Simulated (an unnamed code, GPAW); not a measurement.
## Optical response of a layer of CaH2O2 (model structure)

Wanted: the polarisability per area and the absorbance of a CaH2O2 (model structure) sheet. The structure is a model built here, which may or may not match a known phase. The cell is first relaxed with the unnamed code.

Program: GPAW 26.7.0. Level of theory: DFT, RPBE, plane-wave PAW (GPAW data sets), scalar-relativistic, RPA, optical limit. Results are calculated unless marked as measured.

## Step 1: Set-up

The cell holds 5 atoms: 1 Ca, 2 O and 2 H. Its edges and angles: a = 3.444 Å, b = 3.444 Å, c = 32.502 Å, α = 90.0°, β = 90.0°, γ = 60.0°. All Mg replaced by Ca in a single layer of MgH2O2. Vacuum lies along c. The height across the vacuum is the one that the program set for its solve, not the one typed.

## Step 2: Relaxation

The structure was built or cut out here, so it is relaxed before any spectrum is computed.

This step: DFT, RPBE, plane-wave PAW, default files, scalar-relativistic, relaxation (unnamed code).

input.yaml reads:

```yaml
crystal:
  lattice:
    - [3.44400597, 0.0, 0.0]
    - [1.72200299, 2.98259666, 0.0]
    - [0.0, 0.0, 19.9770838]
  atoms:
    - { symbol: Ca, position: [0.3333, 0.3333, 0.5] }
    - { symbol: O, position: [0.0, 0.0, 0.55723779] }
    - { symbol: O, position: [0.6666, 0.6666, 0.44276221] }
    - { symbol: H, position: [0.9717, 0.9717, 0.60890099] }
    - { symbol: H, position: [0.6949, 0.6949, 0.39109901] }
  periodic: [true, true, false]
kpoints:
  mp_grid: { grid: [8, 8, 1] }
scf:
  occupations: { method: fermi_dirac, width: 0.05 }
hamiltonian:
  xc: rpbe
output:
  forces: true
  stress: true
  write_density: true
  write_potential: true
  elf: true
  volumetric_format: npy
relax:
  f_tol: 0.02
  max_steps: 50
  cell: {}
```

Launch:

```sh
$ dft run input.yaml --threads 1 --pin off --max-ram 4096MiB --backend cpu --events-out ev --progress --plain --runs-dir out
```

Numbers of over 12 decimals in the logs are rounded to 6 here.

Log:

```text
Warning: crystal.periodic: the lattice vector that does not repeat stood 0.000° off the slab's normal, 19.977 Å along it as the deck builds it. The run solves the slab on a vector along the normal, 32.502 Å long, with every atom where it was (on the deck's vector they left 15.63 Å outside them, and the widest stretch free of ions among them is 1.14 Å). A fractional position that the run reports is one of the run's ce [...]
crystal.periodic: the lattice vector that does not repeat stood 0.000° off the slab's normal, 19.977 Å along it as the deck builds it. The run solves the slab on a vector along the normal, 32.502 Å long, with every atom where it was (on the deck's vector they left 15.63 Å outside them, and the widest stretch free of ions among them is 1.14 Å). A fractional position that the run reports is one of the run's cell, which [...]
Engine: dft, aarch64-unknown-linux-gnu
Pseudopotentials: kind: paw
Pseudopotential: Ca, paw, valence charge 10, recommended cutoff 420 eV (normal), Ca.paw
Pseudopotential: O, paw, valence charge 6, recommended cutoff 420 eV (normal), O.paw
Pseudopotential: H, paw, valence charge 1, recommended cutoff 420 eV (normal), H.paw
Functional definition: RPBE
  parameter kappa = 0.804
  parameter beta = 0.066725
  exchange = rpbe_x(kappa = kappa, mu = beta*pi^2/3)
  correlation = pbe_c(beta = beta)
Crystal: 5 atoms, lattice volume = 333.864 Å³
Basis set: ecut = 420 eV, 6505 PW (Γ), exchange–correlation on 48×48×450 points (8 copies of the dense FFT grid, shifted against one another)
Bands: 17, of which v1, the nominal top of the filled ones, is band 12 counted from 1 (11 counted from 0)
Symmetry: 4 space group operations
Space group: C2/m (ITA 12), of the structure as read, at distance tolerance 6.9e-5 Å
k-points: 21 of 64
Non-local potential: Ca, projectors of the file, l = 0: 3, l = 1: 2, l = 2: 2
Non-local potential: O, projectors of the file, l = 0: 2, l = 1: 2, l = 2: 1
Non-local potential: H, projectors of the file, l = 0: 2, l = 1: 1
PAW form: soft (Blöchl's): semilocal exchange-correlation on the pseudo side does not see the compensation charge
PAW frozen core: Ca, regenerated for the run's functional, and the local potential with it (the file was generated under x = pbe(κ = 0.804, μ = 0.219515), c = pbe(β = 0.066725))
PAW frozen core: O, regenerated for the run's functional, and the local potential with it (the file was generated under x = pbe(κ = 0.804, μ = 0.219515), c = pbe(β = 0.066725))
PAW one-centre angular grid: Ca, 110 points (default); XC on 64 Gauss nodes
PAW one-centre angular grid: O, 110 points (default); XC on 64 Gauss nodes
PAW one-centre angular grid: H, 110 points (default); XC on 64 Gauss nodes
Initial density: superposition of atomic densities (neutral atoms: chi_scale 0, normalization atom), corrected by the library's trained network
Initial wavefunctions: pseudopotential atomic-orbital guess
Functional: x = rpbe, c = pbe(β = 0.066725)
SCF iter   1: F=—  HF=-2995.458829 eV  |F-HF|=—  |Δ(HF+E_count)|=         —  Δρ=2.20e-3  dr2=1.59e-2  ethr=1.77e-3  ⟨swp⟩=12.2  Hψ=3001  notcnv=0
preconditioner: auto → Resta (q_TF=auto, 1.759 Å⁻¹)  ε∞=1.4  [insulator: Δε(μ)=3.352 eV  Ē_g=15.406 eV  σ=0.050 eV  W_gap=1.00  n_scr=18 (ndim 8)  ℏωp=9.5 eV  f_vac=0.806  D(μ)=0.00/eV (n_scr^D=0)  ε∞_Penn≈1.4  vacuum switching on, ρ_ref=1.7e-2 e/Å³]
SCF iter   2: F=—  HF=-2995.457007 eV  |F-HF|=—  |Δ(HF+E_count)|=   1.82e-3  Δρ=1.12e-3  dr2=2.33e-3  ethr=6.62e-5  ⟨swp⟩=2.4  Hψ=746  notcnv=0  defer=21
SCF iter   3: F=—  HF=-2995.456555 eV  |F-HF|=—  |Δ(HF+E_count)|=   4.53e-4  Δρ=4.57e-4  dr2=7.86e-4  ethr=9.70e-6  ⟨swp⟩=3.2  Hψ=700  notcnv=0  defer=21
SCF iter   4: F=—  HF=-2995.456603 eV  |F-HF|=—  |Δ(HF+E_count)|=   4.84e-5  Δρ=1.71e-4  dr2=7.56e-5  ethr=3.27e-6  ⟨swp⟩=2.2  Hψ=539  notcnv=0  defer=21
SCF iter   5: F=—  HF=-2995.456546 eV  |F-HF|=—  |Δ(HF+E_count)|=   5.66e-5  Δρ=3.73e-5  dr2=2.93e-6  ethr=3.15e-7  ⟨swp⟩=2.2  Hψ=562  notcnv=0  defer=21
SCF iter   6: F=—  HF=-2995.456550 eV  |F-HF|=—  |Δ(HF+E_count)|=   3.65e-6  Δρ=9.03e-6  dr2=1.76e-7  ethr=1.22e-8  ⟨swp⟩=2.8  Hψ=690  notcnv=0  defer=21
SCF iter   7: F=-2995.456550 eV  HF=-2995.456550 eV  |F-HF|=4.13e-9  |Δ(HF+E_count)|=   9.69e-8  Δρ=1.83e-6  dr2=1.15e-8  ethr=4.17e-10  ⟨swp⟩=11.0  Hψ=2510  notcnv=0
SCF 1 converged in 7 iterations: F = -2995.456550 eV  dr2 = 1.15e-8
  greatest PAW one-centre occupation: 0.995 electrons in one spin orbital (limit 2), on the Ca atom at site 0 (counted from 0), in its partial waves of l = 0
relax step   1: F+E_penalty+E_count = -2995.45655024 eV  Δ(F+E_penalty+E_count) = +0.000e0 eV  max|allowed force component| = 3.681e0 eV/Å  Δτ_max = 0.0000 Å  P = +6.449 N/m  Ω = 333.864 Å³  fix = [c, alpha, beta]  reactions: c +0.000 N/m; alpha +0.000, beta +0.000 N/m/rad  (7 SCF iters, dr2 threshold 1.00e-7 eV, accepted)
Crystal: 5 atoms, lattice volume = 359.243 Å³
Basis set: ecut = 420 eV, 6931 PW (Γ), exchange–correlation on 48×48×450 points (8 copies of the dense FFT grid, shifted against one another)
Initial density: handed on by an earlier stage of this run
Initial wavefunctions: those handed on with the density
iter 1 solved again at ethr=6.29e-4 eV; its pass at ethr=3.10e-3 eV (dr2=1.51e-1 eV) is discarded
SCF iter   1: F=—  HF=-2995.954170 eV  |F-HF|=—  |Δ(HF+E_count)|=         —  Δρ=6.14e-3  dr2=1.50e-1  ethr=6.29e-4  ⟨swp⟩=1.1  Hψ=2556  notcnv=0
preconditioner: auto → none  [insulator: Δε(μ)=3.273 eV  Ē_g=15.135 eV  σ=0.050 eV  W_gap=1.00  n_scr=16 (ndim 8)  ℏωp=9.2 eV  f_vac=0.816  D(μ)=0.00/eV (n_scr^D=0)  ε∞_Penn≈1.4]
SCF iter   2: F=—  HF=-2995.907172 eV  |F-HF|=—  |Δ(HF+E_count)|=   4.70e-2  Δρ=2.63e-3  dr2=1.07e-2  ethr=6.26e-4  ⟨swp⟩=4.0  Hψ=956  notcnv=0  defer=9
SCF iter   3: F=—  HF=-2995.906860 eV  |F-HF|=—  |Δ(HF+E_count)|=   3.12e-4  Δρ=1.27e-3  dr2=2.02e-3  ethr=4.45e-5  ⟨swp⟩=2.7  Hψ=604  notcnv=0  defer=10
SCF iter   4: F=—  HF=-2995.908008 eV  |F-HF|=—  |Δ(HF+E_count)|=   1.15e-3  Δρ=7.33e-4  dr2=1.26e-3  ethr=8.42e-6  ⟨swp⟩=2.1  Hψ=620  notcnv=0  defer=11
SCF iter   5: F=—  HF=-2995.907824 eV  |F-HF|=—  |Δ(HF+E_count)|=   1.85e-4  Δρ=9.15e-5  dr2=1.68e-5  ethr=5.26e-6  ⟨swp⟩=2.4  Hψ=538  notcnv=0  defer=11
SCF iter   6: F=—  HF=-2995.907772 eV  |F-HF|=—  |Δ(HF+E_count)|=   5.17e-5  Δρ=4.92e-5  dr2=8.37e-6  ethr=6.99e-8  ⟨swp⟩=2.6  Hψ=646  notcnv=0  defer=11
SCF iter   7: F=—  HF=-2995.907770 eV  |F-HF|=—  |Δ(HF+E_count)|=   2.05e-6  Δρ=1.28e-5  dr2=6.57e-7  ethr=3.49e-8  ⟨swp⟩=2.6  Hψ=596  notcnv=0  defer=11
[...]
relax step   5: F+E_penalty+E_count = -2995.95656065 eV  Δ(F+E_penalty+E_count) = -2.268e-3 eV  max|allowed force component| = 8.677e-3 eV/Å  Δτ_max = 0.0186 Å  P = +0.007 N/m  Ω = 374.525 Å³  energy of the carried Pulay correction = -2.079e-2 eV  fix = [c, alpha, beta]  reactions: c +0.000 N/m; alpha -0.000, beta -0.000 N/m/rad  (6 SCF iters, dr2 threshold 4.54e-7 eV, accepted)
[...]
relax step   6: F+E_penalty+E_count = -2996.00171613 eV  Δ(F+E_penalty+E_count) = -4.516e-2 eV  max|allowed force component| = 1.719e-3 eV/Å  Δτ_max = 0.0000 Å  P = +0.701 N/m  Ω = 374.525 Å³  fix = [c, alpha, beta]  reactions: c +0.000 N/m; alpha +0.000, beta +0.000 N/m/rad  stress off target by 7.27e-1 N/m on what of the cell is left free  SCF on the basis re-selected at this cell (its energy is not comparable with the rows above)  (8 SCF iters)
[...]
relax step   7: F+E_penalty+E_count = -2996.00348197 eV  Δ(F+E_penalty+E_count) = -1.766e-3 eV  max|allowed force component| = 5.678e-2 eV/Å  Δτ_max = 0.0132 Å  P = +0.239 N/m  Ω = 379.729 Å³  energy of the carried Pulay correction = -2.803e-3 eV  fix = [c, alpha, beta]  reactions: c +0.000 N/m; alpha +0.000, beta +0.000 N/m/rad  (6 SCF iters, dr2 threshold 5.00e-7 eV, accepted)
[...]
relax step   8: F+E_penalty+E_count = -2996.00223266 eV  Δ(F+E_penalty+E_count) = +1.249e-3 eV  max|allowed force component| = 1.022e-1 eV/Å  Δτ_max = 0.0188 Å  P = -0.001 N/m  Ω = 383.212 Å³  energy of the carried Pulay correction = -4.848e-3 eV  fix = [c, alpha, beta]  reactions: c +0.000 N/m; alpha -0.000, beta -0.000 N/m/rad  (6 SCF iters, dr2 threshold 2.02e-7 eV, accepted)
[...]
relax step   9: F+E_penalty+E_count = -2996.00263506 eV  Δ(F+E_penalty+E_count) = -4.024e-4 eV  max|allowed force component| = 1.309e-3 eV/Å  Δτ_max = 0.0057 Å  P = -0.000 N/m  Ω = 383.090 Å³  energy of the carried Pulay correction = -4.773e-3 eV  fix = [c, alpha, beta]  reactions: c +0.000 N/m; alpha -0.000, beta -0.000 N/m/rad  (5 SCF iters, dr2 threshold 5.00e-7 eV, accepted)
iter 1 solved again at ethr=1.14e-6 eV; its pass at ethr=3.10e-3 eV (dr2=2.73e-4 eV) is discarded
SCF iter   1: F=—  HF=-2996.005348 eV  |F-HF|=—  |Δ(HF+E_count)|=         —  Δρ=1.13e-4  dr2=4.25e-6  ethr=1.14e-6  ⟨swp⟩=4.5  Hψ=3976  notcnv=0
preconditioner: auto → none  [insulator: Δε(μ)=3.649 eV  Ē_g=15.448 eV  σ=0.050 eV  W_gap=1.00  n_scr=16 (ndim 8)  ℏωp=8.9 eV  f_vac=0.813  D(μ)=0.00/eV (n_scr^D=0)  ε∞_Penn≈1.3]
SCF iter   2: F=—  HF=-2996.006960 eV  |F-HF|=—  |Δ(HF+E_count)|=   1.61e-3  Δρ=5.49e-5  dr2=1.02e-6  ethr=1.77e-8  ⟨swp⟩=3.3  Hψ=792  notcnv=0
SCF iter   3: F=—  HF=-2996.007683 eV  |F-HF|=—  |Δ(HF+E_count)|=   7.23e-4  Δρ=1.78e-5  dr2=2.85e-7  ethr=4.25e-9  ⟨swp⟩=2.2  Hψ=611  notcnv=0
SCF iter   4: F=—  HF=-2996.007801 eV  |F-HF|=—  |Δ(HF+E_count)|=   1.18e-4  Δρ=4.51e-6  dr2=6.54e-8  ethr=1.19e-9  ⟨swp⟩=2.1  Hψ=588  notcnv=0
SCF iter   5: F=—  HF=-2996.007804 eV  |F-HF|=—  |Δ(HF+E_count)|=   3.04e-6  Δρ=1.23e-6  dr2=2.29e-9  ethr=2.73e-10  ⟨swp⟩=2.0  Hψ=491  notcnv=0
SCF iter   6: F=—  HF=-2996.007805 eV  |F-HF|=—  |Δ(HF+E_count)|=   1.40e-6  Δρ=2.99e-7  dr2=1.41e-10  ethr=9.53e-12  ⟨swp⟩=3.0  Hψ=643  notcnv=0
SCF iter   7: F=-2996.007806 eV  HF=-2996.007806 eV  |F-HF|=1.82e-11  |Δ(HF+E_count)|=   9.34e-8  Δρ=3.46e-8  dr2=3.08e-12  ethr=1.00e-12  ⟨swp⟩=13.5  Hψ=2424  notcnv=0
SCF 10 converged in 7 iterations: F = -2996.007806 eV  dr2 = 3.08e-12
relax step  10: F+E_penalty+E_count = -2996.00780556 eV  Δ(F+E_penalty+E_count) = -5.171e-3 eV  max|allowed force component| = 1.495e-3 eV/Å  Δτ_max = 0.0000 Å  P = +0.027 N/m  Ω = 383.090 Å³  fix = [c, alpha, beta]  reactions: c +0.000 N/m; alpha +0.000, beta +0.000 N/m/rad  stress off target by 3.79e-2 N/m on what of the cell is left free  SCF on the basis re-selected at this cell (its energy is not comparable with the rows above)  (7 SCF iters)
basis re-selected at this cell: Δ(F+E_penalty+E_count) = -5.171e-3 eV, ΔP = +0.028 N/m vs the last step (what re-selecting the basis moved, of the pressure what is left beyond the Pulay correction that the steps carried, after the strain that the cell walked since its last selection, with what the two solves' SCF thresholds leave and, on support functions, any second-order correction that the steps lacked; it is no m [...]
WARN: The output density's exchange-correlation potential varies sharply where the density is thin. Do not read a vacuum level from v_tot or v_xc, or from such a field of the output density. On a cell that repeats whose density bears no net charge and no dipole along the vacuum's axis use v_es (v_loc + v_h of the components); under efield.dipole_correction with no amplitude use v_es + v_field, which holds any externa [...]
SCF converged after 7 iterations
Free energy (F): -2996.007806 eV
Harris-Foulkes:  -2996.007806 eV  (|F-HF|=1.82e-11)
Internal energy: -2996.007806 eV  (E = F + TS)
E sigma→0 (E₀):  -2996.007806 eV
Fermi energy:    -3.027632 eV
--- Per-component energies (eV) ---
  E_band       = -393.702427
  E_kinetic    = 658.654765
  E_local      = -32010.040723  (includes V_loc(G=0)·N_el)
  E_nonlocal   = 160.121585
  E_hartree    = 15659.138010
  E_xc         = -305.573047
  E_vxc        = -384.563877  (∫ρ·V_xc dr)
  E_paw        = -1182.506248  (= ΣΔE_a)
  E_vpaw       = -136.152656  (= ΣTr[D̂ρ^β])
  E_aug_tail   = 0.002333  (compensation charges beyond the density's cutoff)
  E_ewald      = 14024.288563
  E_core_change = -0.093044  (= ΣΔE_core)
  E_smearing   = -0.000000  (= −TS)
  E_closure    = 0.000000  (closes the sum)
  Σ components = -2996.007806   (vs F -2996.007806, Δ=0.00e0)
--- Forces (eV/Å), atoms counted from 1 ---
  atom   1  Ca     0.00000000    -0.00000000     0.00000000
  atom   2  O     -0.00132107    -0.00076272     0.00130943
  atom   3  O      0.00132107     0.00076272    -0.00130943
  atom   4  H     -0.00016768    -0.00009681    -0.00149494
  atom   5  H      0.00016768     0.00009681     0.00149494
  max |Σ_I F_I| component: 2.17e-19 eV/Å
--- 2D stress c σ (N/m, compression-positive) ---
        0.021677      -0.009352      -0.000000
       -0.009352       0.032475      -0.000000
       -0.000000      -0.000000       0.000000
  P = ½ c Tr σ = 0.0271 N/m
--- Band table (eV; the first three rows and the last of 21) ---
  k-point 0: bands = [... 8 lower, -5.7632, -5.7611, -4.8925, -4.8905, -1.2361 (-1.2361°), -0.9065 (-0.9065°), 0.2205, 0.2684, ... 1 higher]
  k-point 1: bands = [... 8 lower, -5.7270, -5.7187, -5.1316, -4.9484, -0.9536 (-0.9536°), -0.7106 (-0.7106°), 0.4569, 0.4947, ... 1 higher]
  k-point 2: bands = [... 8 lower, -5.6883, -5.6391, -5.5981, -5.0827, -0.2223 (-0.2223°), -0.1083 (-0.1083°), 1.1535, 1.1761, ... 1 higher]
  k-point 20: bands = [... 8 lower, -6.2515, -5.6221, -5.4893, -5.2864, 1.7386 (1.7386°), 1.9758 (1.9758°), 1.9880 (1.9880°), 2.4393, ... 1 higher]
  ° read free of the cell's end (the report's vacuum.weakly_bound_levels)
--- Relaxed structure (8 steps of the walk, 8 accepted, 2 SCFs on fresh bases) ---
  F+E_penalty+E_count = -2996.00780556 eV   max|allowed force component| = 1.495e-3 eV/Å   (the final SCF, on the basis selected at the relaxed cell)
  cell:  # Å, volume = 383.0905 Å³
    - [3.689931, 0.00130305, 0]
    - [1.846094, 3.194922, 0]
    - [0, 0, 32.502097]
  atoms:
    - { symbol: Ca, position: [0.3333, 0.333300, 0.307320] }
    - { symbol: O, position: [0.000115041, 0.000115041, 0.342460] }
    - { symbol: O, position: [0.666485, 0.666485, 0.272180] }
    - { symbol: H, position: [1.000077, 1.000077, 0.372216] }
    - { symbol: H, position: [0.666523, 0.666523, 0.242423] }
```

Elapsed: 2.4 min, on 1 thread of Arm Neoverse N1, shared host; peak memory 0.54 GiB.

With the open boundary the program solves in a cell lengthened to 32.5 Å along the normal; volumes below are of that cell.

The steps of the relaxation:

| step | energy less that of the first step (eV) | largest force component (eV/Å) | volume (Å³) |
| --- | --- | --- | --- |
| 1 | 0.0000 | 3.6812 | 333.86 |
| 2 | -0.4512 | 1.1141 | 359.24 |
| 3 | -0.4815 | 0.5666 | 377.04 |
| 4 | -0.4977 | 0.0852 | 375.27 |
| 5 | -0.5000 | 0.0087 | 374.52 |
| 6* | -0.5452 | 0.0017 | 374.52 |
| 7 | -0.5469 | 0.0568 | 379.73 |
| 8 | -0.5457 | 0.1022 | 383.21 |
| 9 | -0.5461 | 0.0013 | 383.09 |
| 10* | -0.5513 | 0.0015 | 383.09 |

Relaxation steps marked * repeat the geometry before them on a plane-wave basis chosen anew for their cell, so energy and pressure can jump there.

Forces are held to the 4 operations that the run works with; a distortion that breaks them can't arise in this run.

```
cell as run  before  after  change
      a (Å)   3.444  3.690  +7.1 %
      b (Å)   3.444  3.690  +7.1 %
      γ (°)   60.00  59.96  -0.1 %
```

The atoms that moved most (Å, along periodic axes as changes of fractional coordinates times the final cell, across vacuum about the mean position):

```
atom      dx      dy      dz  length
  H4   0.157   0.091  -0.066   0.193
  H5  -0.157  -0.091   0.066   0.193
```

Final coordinates:

```cif
data_structure
_symmetry_space_group_name_H-M 'P 1'
_symmetry_Int_Tables_number 1
_cell_length_a 3.6899
_cell_length_b 3.6899
_cell_length_c 32.5021
_cell_angle_alpha 90.000
_cell_angle_beta 90.000
_cell_angle_gamma 59.960
_cell_volume 383.09
loop_
_atom_site_label
_atom_site_type_symbol
_atom_site_fract_x
_atom_site_fract_y
_atom_site_fract_z
_atom_site_occupancy
Ca1 Ca 0.33330 0.33330 0.30732 1
O2 O 0.00012 0.00012 0.34246 1
O3 O 0.66648 0.66648 0.27218 1
H4 H 0.00008 0.00008 0.37222 1
H5 H 0.66652 0.66652 0.24242 1
```

The relaxation ends with a largest force component of 0.0015 eV/Å.

(Part 1 of 2 ends here.)

[Machine, clock and banner lines and Python warnings are left out of the logs.]

[Logs are printed without paths, hosts, clocks, repeated set-up lines and the standing remarks that a program may print on its own settings, such as how far it seeks lower states.]

[Hosts, paths, dates, database ids (printed as entryN), source tags and the programs' standing remarks are cut or masked in the printed files.]
